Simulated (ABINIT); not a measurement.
CsBr (Pm-3m), treated twice.

The database entry behind the starting cell differs from later determinations by our own check (0.1 to 0.3 % short, probably kX units), so it need not match the best structure at ambient conditions.

The structure is cubic, space group Pm-3m (No. 221). Conventional cell: a = 4.286 Å, b = 4.286 Å, c = 4.286 Å, α = 90.00°, β = 90.00°, γ = 90.00°. Nearest to Cs lie 8 Br at 3.71 Å. Nearest to Br lie 8 Cs at 3.71 Å. Farther neighbours and most contacts between anions are not listed.

```xyz
2
Lattice="4.2860 0.0000 0.0000 0.0000 4.2860 0.0000 0.0000 0.0000 4.2860" Properties=species:S:1:pos:R:3 pbc="T T T"
Cs    0.0000    0.0000    0.0000
Br    2.1430    2.1430    2.1430
```

The cell and positions come from the Crystallography Open Database and are kept as given unless a step says otherwise. Spin-orbit coupling is left out unless a run names it.

The first (ABINIT, G0W0 on PBE, norm-conserving files, 2×2×2 mesh, 60 bands, screening to 106.1 eV, Godby-Needs plasmon pole) moved the gap on the mesh from 4.53 eV to 6.23 eV.

Question: What gap does the second give (ABINIT, evGW on PBE, norm-conserving files, 2×2×2 mesh, 60 bands, screening to 106.1 eV, Godby-Needs plasmon pole, carried to self-consistency)?

7.00 eV, that is +0.77 eV from the first. Updating W too weakens the screening and widens the gap further.

The 2×2×2 mesh is coarse for this cell, which bears on the long-range parts of exchange and screening.

In the updated screening the q = 0 part is built from Kohn-Sham bands under a rigid shift, the other q from the quasiparticle levels.

Measured cost of this study's runs, whether or not they are used above (ABINIT, PBE, CsBr, 2 atoms, cutoff 19 Ha), all on 4 MPI ranks of Arm Neoverse N1, shared host:

| run | k-mesh | bands | screening cutoff | frequencies | runs | wall time |
| --- | --- | --- | --- | --- | --- | --- |
| SCF | 6×6×6 | – | – | – | 1 | 8.2 s |
| states at fixed density | 2×2×2 | 68 | – | – | 1 | 16 s |
| screening | 2×2×2 | 60 | 3.9 Ha | plasmon pole | 1 | 5.2 s |
| G0W0 self-energy | 2×2×2 | 60 | 3.9 Ha | plasmon pole | 1 | 4.6 s |
| screening, one cycle | 2×2×2 | 60 | 3.9 Ha | plasmon pole | 6 | 4.3 to 4.4 s each |
| evGW self-energy, one cycle | 2×2×2 | 60 | 3.9 Ha | plasmon pole | 3 | 16 s each |

Each time is that of one step. Some steps read the files of earlier runs, which need not all be listed here.

[Paths, hosts, dates, memory and timing lines, banners, echoed tables and standing remarks are left out of the program output.]

[Logs are printed without paths, hosts, clocks, repeated set-up lines and the standing remarks that a program may print on its own settings, such as how far it seeks lower states.]

[Runs of the session that timed out or met a known fault of the program may be left out.]

[Hosts, paths, dates, database ids (printed as entryN), source tags and the programs' standing remarks are cut or masked in the printed files.]

[G0W0 gaps are taken among the corrected bands and points alone; a level outside them can change the order at an edge.]

[Where the unnamed code stands beside ABINIT at settings called matched, ABINIT's density can come from a denser mesh and the files from another edition; pairs whose starting gaps differed by over 0.03 eV were left out, so agreement reads better than it is.]
